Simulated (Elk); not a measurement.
## Bands of BaFeO3 in the lowest magnetic state tried

Wanted: the exchange-split electronic structure of BaFeO3.

Program: Elk 11.2.3 (patched build). Level of theory: PBE with U = 4.50 eV on Fe d; all-electron APW+lo, Dirac cores, scalar-relativistic bands. Results are calculated unless marked as measured.

The database entry behind the starting cell differs from later determinations by our own check (an axis about 1.3 % long against later determinations), so it need not match the best structure at ambient conditions.

### Step 1. Starting point

Symmetry: Pm-3m, No. 221, cubic system. Conventional cell: a = 4.020 Å, b = 4.020 Å, c = 4.020 Å, α = 90.00°, β = 90.00°, γ = 90.00°. Nearest to Ba lie 12 O at 2.84 Å. Nearest to Fe lie 6 O at 2.01 Å. Nearest to O lie 2 Fe at 2.01 Å and 4 Ba at 2.84 Å. Farther neighbours and most contacts between anions are not listed.

Structure file:

```cif
data_structure
_symmetry_space_group_name_H-M 'P 1'
_symmetry_Int_Tables_number 1
_cell_length_a 4.0200
_cell_length_b 4.0200
_cell_length_c 4.0200
_cell_angle_alpha 90.000
_cell_angle_beta 90.000
_cell_angle_gamma 90.000
_cell_volume 64.96
loop_
_atom_site_label
_atom_site_type_symbol
_atom_site_fract_x
_atom_site_fract_y
_atom_site_fract_z
_atom_site_occupancy
Ba1 Ba 0.00000 0.00000 0.00000 1
Fe2 Fe 0.50000 0.50000 0.50000 1
O3 O 0.50000 0.50000 0.00000 1
O4 O 0.00000 0.50000 0.50000 1
O5 O 0.50000 0.00000 0.50000 1
```

### Step 2. The magnetic state

Bands and densities of states are read from a converged potential, so the magnetic state comes first.

This is the lowest of the starts that converged (ferro +).

Moments are seeded by fields in the spheres (the last three columns under atoms), set against the wanted direction and reduced each loop.

File elk.in:

```
tasks
  0
  33
  73

xctype
  20

rgkmax
  7.0

nempty
  12

swidth
  0.001837

reducebf
  0.6

epsengy
  1e-05

maxscl
  100

lmaxi
  3

lmaxo
  10

lmaxapw
  10

spinpol
  .true.

sppath
  './'

avec
  7.59669902100 0.00000000000 0.00000000000
  0.00000000000 7.59669902100 0.00000000000
  0.00000000000 0.00000000000 7.59669902100

atoms
  3
  'Ba.in'
  1
  0.0000000000 0.0000000000 0.0000000000   0.000000 0.000000 0.000000
  'Fe.in'
  1
  0.5000000000 0.5000000000 0.5000000000   0.000000 0.000000 -0.400000
  'O.in'
  3
  0.5000000000 0.5000000000 0.0000000000   0.000000 0.000000 0.000000
  0.0000000000 0.5000000000 0.5000000000   0.000000 0.000000 0.000000
  0.5000000000 0.0000000000 0.5000000000   0.000000 0.000000 0.000000

ngridk
  6 6 6

dft+u
  1 1
  2 2 0.165372 0.000000

plot3d
  0 0 0
  1 0 0
  0 1 0
  0 0 1
  21 21 21
```

Started as:

```
OMP_NUM_THREADS=4 elk
```

Numbers of over 12 decimals in the logs are rounded to 6 here.

The program printed:

```text
┌─────────────────────────┐
│ Elk code version 11.2.3 │
└─────────────────────────┘

All units are atomic (Hartree, Bohr, etc.)

┌─────────────────────────────────────────────────┐
│ Ground-state run starting from atomic densities │
└─────────────────────────────────────────────────┘

Lattice vectors :
   7.596699021       0.000000000       0.000000000
   0.000000000       7.596699021       0.000000000
   0.000000000       0.000000000       7.596699021

Species : 1 (Ba)
 parameters loaded from : Ba.in
 name : barium
 nuclear charge    :   -56.00000000
 electronic charge :    56.00000000
 atomic mass :    250331.8071
 muffin-tin radius :    2.800000000
 number of radial points in muffin-tin :   1393
 inner part over the whole radius :   0.9950032293E-02
 number on inner part of muffin-tin    :    996
 approximate nuclear radius :   0.9171481901E-04
 number of mesh points to nuclear radius :    504
 atomic positions (lattice), magnetic fields (Cartesian) :
  1 :   0.00000000  0.00000000  0.00000000    0.00000000  0.00000000  0.00000000

Species : 2 (Fe)
 parameters loaded from : Fe.in
 name : iron
 nuclear charge    :   -26.00000000
 electronic charge :    26.00000000
 atomic mass :    101799.2075
 muffin-tin radius :    2.141914006
 number of radial points in muffin-tin :    993
 inner part over the whole radius :   0.9919286542E-02
 number on inner part of muffin-tin    :    698
 approximate nuclear radius :   0.7160107270E-04
 number of mesh points to nuclear radius :    334
 atomic positions (lattice), magnetic fields (Cartesian) :
  1 :   0.50000000  0.50000000  0.50000000    0.00000000  0.00000000 -0.40000000

Species : 3 (O)
 parameters loaded from : O.in
 name : oxygen
 nuclear charge    :   -8.000000000
 electronic charge :    8.000000000
 atomic mass :    29165.12205
 muffin-tin radius :    1.606435505
 number of radial points in muffin-tin :    593
 inner part over the whole radius :   0.9821042156E-02
 number on inner part of muffin-tin    :    406
 approximate nuclear radius :   0.5115538663E-04
 number of mesh points to nuclear radius :    174
 atomic positions (lattice), magnetic fields (Cartesian) :
  1 :   0.50000000  0.50000000  0.00000000    0.00000000  0.00000000  0.00000000
  2 :   0.00000000  0.50000000  0.50000000    0.00000000  0.00000000  0.00000000
  3 :   0.50000000  0.00000000  0.50000000    0.00000000  0.00000000  0.00000000

Total number of atoms per unit cell :    5
Total muffin-tin volume :    185.2095994
 ratio of muffin-tin to unit cell volume :   0.4224630518

Spin treatment :
 spin-polarised
 global magnetic field (Cartesian) :    0.000000000       0.000000000       0.000000000
 collinear magnetisation in z-direction

Number of Bravais lattice symmetries :   48
Number of crystal symmetries         :   48
Crystal has inversion symmetry
Real symmetric eigensolver will be used

k-point grid :      6     6     6
k-point offset :    0.000000000       0.000000000       0.000000000
k-point set is reduced with full crystal symmetry group
Total number of k-points :       20

Muffin-tin radius times maximum |G+k| :    7.000000000
 using average radius
Maximum |G+k| for APW functions       :    3.585617181
Maximum (1/2)|G+k|²                   :    6.428325284
Maximum |G| for potential and density :    12.00000000
Constant for pseudocharge density :    8
 order of it for each species :   15  15  15
 order of it for pair densities of each species (exact exchange by exxq0 0: 19) :   15  12   5
Radial integration step length :    1

G-vector grid sizes :     30    30    30
Number of G-vectors :    12893

Maximum angular momentum used for
 APW functions            :   10
 outer part of muffin-tin :   10
 inner part of muffin-tin :    3

Number of empty states         :     60
Total number of valence states :    176
Total number of core states    :     52

Third-order local-orbitals added for an l without core states : T
Total number of local-orbitals :     65

Exchange-correlation functional :     20     0     0
 Perdew-Burke-Ernzerhof, Phys. Rev. Lett. 77, 3865 (1996)
 gradient requirement :    1
 generalised gradient approximation (GGA)

DFT+U calculation
 fully localised limit (FLL)
 see Phys. Rev. B 52, R5467 (1995)
 species : 2 (Fe), l = 2, U =   0.16537200, J =   0.00000000

Smearing type :    3
 Fermi-Dirac
Smearing width :   0.1837000000E-02
Effective electronic temperature (K) :    580.0787206

Mixing type :    3
 Broyden mixing, J. Phys. A: Math. Gen. 17, L317 (1984)

Kohn-Sham potential initialised from atomic data

┌──────────────────────────────┐
│ Self-consistent loop started │
└──────────────────────────────┘

┌─────────────────┐
│ Loop number : 1 │
└─────────────────┘

Energies :
 Fermi                       :     0.141789
 sum of occupied eigenvalues :     -5867.5853291144
 electron kinetic            :      10197.300170663
 core electron kinetic       :      9748.5345310825
 Coulomb                     :     -19556.107228924
 Coulomb potential           :     -15703.214216856
 nuclear-nuclear             :     -1027.0915150280
 electron-nuclear            :     -21375.665862274
 Hartree                     :      2846.6501483782
 Madelung                    :     -11704.500120496
 xc potential                :     -361.48072880637
 xc effective B-field        :    -0.286947
 external B-field            :      0.000000
 exchange                    :     -274.71947412024
 correlation                 :     -5.049561
 DFT+U                       :     0.275387
 electron entropic           :    -0.21714894320319E-03
 total energy                :     -9638.3009242024
 (external B-field energy excluded from total)

Density of states at Fermi energy :    17.38648369
 (states/Hartree/unit cell)

Estimated indirect band gap :   0.7182937727E-02
 from k-point 16 to k-point 4
Estimated direct band gap   :   0.1194535432E-01
 at k-point 3

Charges :
 core                        :    52.00000000
 valence                     :    54.00000000
 interstitial                :    6.611792265
 muffin-tins (core leakage)
  species : 1 (Ba)
   atom 1                    :    53.61476718     (  0.5191471416E-05)
  species : 2 (Fe)
   atom 1                    :    22.87603655     ( -0.2192825654E-06)
  species : 3 (O)
   atom 1                    :    7.632468001     ( -0.1720430993E-06)
   atom 2                    :    7.632468001     ( -0.1720430993E-06)
   atom 3                    :    7.632468001     ( -0.1720430993E-06)
 total in muffin-tins        :    99.38820774
 total calculated charge     :    105.9999984
 total charge                :    106.0000000
 error                       :   0.1592504816E-05

Moments :
 interstitial                :   0.2201687665
 muffin-tins
  species : 1 (Ba)
   atom 1                    :   0.8039636331E-02
  species : 2 (Fe)
   atom 1                    :    3.613729378
  species : 3 (O)
   atom 1                    :   0.5167769507E-01
   atom 2                    :   0.5167769507E-01
   atom 3                    :   0.5167769507E-01
 total in muffin-tins        :    3.776802099
 total moment                :    3.996970866

[... earlier loops left out ...]

┌──────────────────┐
│ Loop number : 24 │
└──────────────────┘

Energies :
 Fermi                       :     0.234918
 sum of occupied eigenvalues :     -5854.0228895236
 electron kinetic            :      10203.365413406
 core electron kinetic       :      9748.0228046915
 Coulomb                     :     -19561.731338191
 Coulomb potential           :     -15692.703308807
 nuclear-nuclear             :     -1027.0915150280
 electron-nuclear            :     -21397.067663307
 Hartree                     :      2862.4278401436
 Madelung                    :     -11715.379683788
 xc potential                :     -364.35765860923
 xc effective B-field        :    -0.327336
 external B-field            :      0.000000
 exchange                    :     -274.88686524082
 correlation                 :     -5.071758
 DFT+U                       :     0.370628
 electron entropic           :    -0.65746899426419E-03
 total energy                :     -9637.9545772527
 (external B-field energy excluded from total)

Density of states at Fermi energy :    57.10400278
 (states/Hartree/unit cell)

Estimated indirect band gap :   0.2643838561E-02
 from k-point 7 to k-point 6
Estimated direct band gap   :   0.8040596197E-02
 at k-point 10

Charges :
 core                        :    52.00000000
 valence                     :    54.00000000
 interstitial                :    6.835432988
 muffin-tins (core leakage)
  species : 1 (Ba)
   atom 1                    :    53.77075543     (  0.5085022735E-05)
  species : 2 (Fe)
   atom 1                    :    24.05363504     ( -0.2192836188E-06)
  species : 3 (O)
   atom 1                    :    7.113392181     ( -0.1693346405E-06)
   atom 2                    :    7.113392181     ( -0.1693346405E-06)
   atom 3                    :    7.113392181     ( -0.1693346405E-06)
 total in muffin-tins        :    99.16456701
 total calculated charge     :    105.9999963
 total charge                :    106.0000000
 error                       :   0.3658043823E-05

Moments :
 interstitial                :   0.1144737615
 muffin-tins
  species : 1 (Ba)
   atom 1                    :   0.7338884366E-02
  species : 2 (Fe)
   atom 1                    :    3.903486829
  species : 3 (O)
   atom 1                    :   0.5403053685E-01
   atom 2                    :   0.5403053685E-01
   atom 3                    :   0.5403053685E-01
 total in muffin-tins        :    4.072917324
 total moment                :    4.187391085

┌──────────────────────────────┐
│ Self-consistent loop stopped │
└──────────────────────────────┘

Wrote STATE.OUT
```

Wall time 8.2 min (4 threads of Arm Neoverse V1, shared host); peak memory 0.75 GiB; 31 min of CPU time.

Spin moment in the muffin-tin sphere by atom:

```
atom  spin moment in the muffin-tin sphere (μB)
 Ba1                                       0.01
 Fe2                                       3.90
  O3                                       0.05
  O4                                       0.05
  O5                                       0.05
```

This step gave:

| Quantity | Value |
| --- | --- |
| density of states at the Fermi level | 2.099 states/eV/cell |
| moment between the spheres | 0.1145 μB |
| magnetization | 4.187 μB |
| final state | ferromagnetic |

### Step 3. Bands and density of states

The potential is kept. Point names follow a standard table for this cell's lattice and can differ from other conventions. The density of states is interpolated from the levels on the mesh (so its value at the Fermi level can differ from the smeared one of the ground-state run), and the bands are solved anew along a path of special points.

elk.in, as its differences from that of step 2:

```diff
@@ -1,5 +1,5 @@
 tasks
-  0
-  33
-  73
+  10
+  20
+  15
 
@@ -53,3 +53,3 @@
   1
-  0.5000000000 0.5000000000 0.5000000000   0.000000 0.000000 -0.400000
+  0.5000000000 0.5000000000 0.5000000000   0.000000 0.000000 -0.000400
   'O.in'
@@ -67,7 +67,14 @@
 
-plot3d
-  0 0 0
-  1 0 0
-  0 1 0
-  0 0 1
-  21 21 21
+wplot
+  300 60 1
+  -0.35000 0.25000
+
+plot1d
+  7 84
+  0.00000000 0.00000000 0.00000000
+  0.00000000 0.50000000 0.00000000
+  0.50000000 0.50000000 0.00000000
+  0.00000000 0.00000000 0.00000000
+  0.50000000 0.50000000 0.50000000
+  0.00000000 0.50000000 0.00000000
+  0.50000000 0.50000000 0.50000000
```

Started as:

```
OMP_NUM_THREADS=4 elk
```

The program printed:

```text
┌─────────────────────────────────┐
│ Elk code version 11.2.3 started │
└─────────────────────────────────┘

Info(readinput): the functional depends on the density's gradient
 muffin-tin radial points multiplied by    2.00000
 (not where nrmtscf is given)

┌───────────────────┐
│ Current task : 10 │
└───────────────────┘
Info(checkmt): changed muffin-tin radius of species 2 (Fe) from   2.4000 to   2.1419
Info(checkmt): changed muffin-tin radius of species 3 (O) from   1.8000 to   1.6064

Info(writedos):
 Total density of states written to TDOS.OUT

 Partial density of states written to PDOS_Sss_Aaaaa.OUT
 for all species and atoms

 Spin-quantisation axis :    0.000000000       0.000000000       1.000000000

 Eigenvalues of a random matrix symmetrised with the site
 symmetries in the Yₗₘ basis written to ELMIREP.OUT for all
 species and atoms. Degenerate eigenvalues correspond to
 irreducible representations of each site symmetry group

 Interstitial density of states written to IDOS.OUT

 Fermi energy is at zero in plots

 DOS units are states/Hartree/unit cell

┌───────────────────┐
│ Current task : 20 │
└───────────────────┘

Info(bandstr):
 Band structure plot written to BAND.OUT

 Fermi energy is at zero in plot

 Vertex location lines written to BANDLINES.OUT

┌───────────────────┐
│ Current task : 15 │
└───────────────────┘

Info(writelsj):
 muffin-tin L, S and J expectation values written to LSJ.OUT

┌──────────────────┐
│ Elk code stopped │
└──────────────────┘
```

Run time: 2.3 min. Hardware: 4 threads; peak memory 1.5 GiB.

The electronic bands at the labelled points (eV, zero at the Fermi level; # counts the bands kept):

```
          point  up #10  up #12  up #13  up #14  down #6  down #7  down #8  down #9
              Γ   -1.17   -0.27   -0.27   -0.27    -0.96    -0.16    -0.16    -0.16
0.55 of the way   -1.16   -0.82   -0.48   -0.48    -1.38    -1.26    -0.59    -0.59
              X   -0.99   -0.96   -0.75   -0.75    -1.57    -1.57    -0.87    -0.87
0.55 of the way   -1.23   -1.15   -0.43    0.64    -1.65    -1.16    -1.00    -0.30
              M   -1.41   -0.98   -0.17    1.38    -2.33    -0.77    -0.77     0.05
        halfway   -1.42   -0.93   -0.68    0.26    -1.41    -1.05    -0.87    -0.39
              Γ   -1.17   -0.27   -0.27   -0.27    -0.96    -0.16    -0.16    -0.16
        halfway   -1.27   -0.67    0.15    0.15    -2.05    -0.60    -0.60    -0.46
              R   -0.12   -0.12    1.39    1.39    -2.08     0.10     0.10     0.10
        halfway   -1.26   -0.44   -0.04    0.65    -1.95    -0.77    -0.50    -0.36
              X   -0.99   -0.96   -0.75   -0.75    -1.57    -1.57    -0.87    -0.87
0.47 of the way   -1.30   -0.47   -0.15    0.55    -1.91    -0.83    -0.55    -0.43
              R   -0.12   -0.12    1.39    1.39    -2.08     0.10     0.10     0.10
```

The density of states has structure finer than the step of the table below, so its rows give means over 1 eV, whole bins alone (the curve runs from -9.52 to 6.75 eV). Peaks (eV: height): up -9.4: 4.52, -6.4: 11.1, -2.0: 2.81, -1.3: 6.71; down -9.4: 4.89, -3.4: 6.40, -2.1: 4.65, 2.4: 5.49; Ba1 p up -9.4: 3.87; Ba1 p down -9.4: 4.23; Fe2 d up -6.4: 9.51.

Density of states against energy, zero at the Fermi level; means over each step; 7 of 8 lines; values in states/eV/cell:

```
energy (eV)      up    down  Ba1 p up  Ba1 p down  Fe2 d up  Fe2 d down  O3 p up
         -9   0.756   0.893     0.647       0.771   0.00612      9.4e-4  0.00227
         -8       0       0         0           0         0           0        0
         -7    2.23       0    0.0277           0      1.67           0   0.0905
         -6    2.68  0.0193    0.0534           0      2.21      9.8e-5   0.0520
         -5   0.352   0.624    6.2e-4      5.0e-4     0.123      0.0368   0.0371
         -4   0.528    1.01   0.00390     0.00772    0.0248       0.209   0.0938
         -3   0.732    2.00    0.0105      0.0364     0.105       0.205    0.113
         -2    1.54    2.04    0.0277      0.0854     0.168       0.217    0.274
         -1    3.95    2.39     0.104      0.0492     0.216      0.0820    0.835
          0    1.47   0.910    0.0154      0.0122     0.123      0.0146    0.339
          1   0.518  0.0746    5.1e-4      7.3e-6     0.131      0.0625    0.105
          2  3.1e-5    2.83         0     0.00326         0        2.27   4.8e-6
          3       0    1.35         0     0.00248         0        1.04        0
          4       0   0.663         0      5.0e-5         0       0.450        0
          5  6.0e-4  0.0856         0           0         0      0.0560        0
          6   0.143   0.126    4.7e-4      4.0e-4    9.7e-5      3.1e-4  0.00202
```

### Step 4. Results

```yaml
state: ferromagnetic
largest_moment: 3.90 μB
```

Right at the Fermi level (the table gives means over its steps) the density of states is 1.1 states/eV a cell for spin up and 0.73 for spin down. Within the window shown, the centres of the Fe2 d states of the two spins lie 7.3 eV apart, a rough measure of the splitting of the spins, to which the U adds. The state is the lowest of the starts that converged; no opposed start was among them. These are Kohn–Sham levels without spin–orbit coupling. The net moment is no whole number, as in a metal, where a U can create or inflate moments that the crystal lacks.

[Logs and program files are shortened in this print: banners, set-up blocks, solver, clock and traceback lines can be left out without a mark of their own.]

[Logs are printed without paths, hosts, clocks, repeated set-up lines and the standing remarks that a program may print on its own settings, such as how far it seeks lower states.]

[Hosts, paths, dates, database ids (printed as entryN), source tags and the programs' standing remarks are cut or masked in the printed files.]

[Where a cell is said to come from a database of computed structures, the database is the Materials Project.]
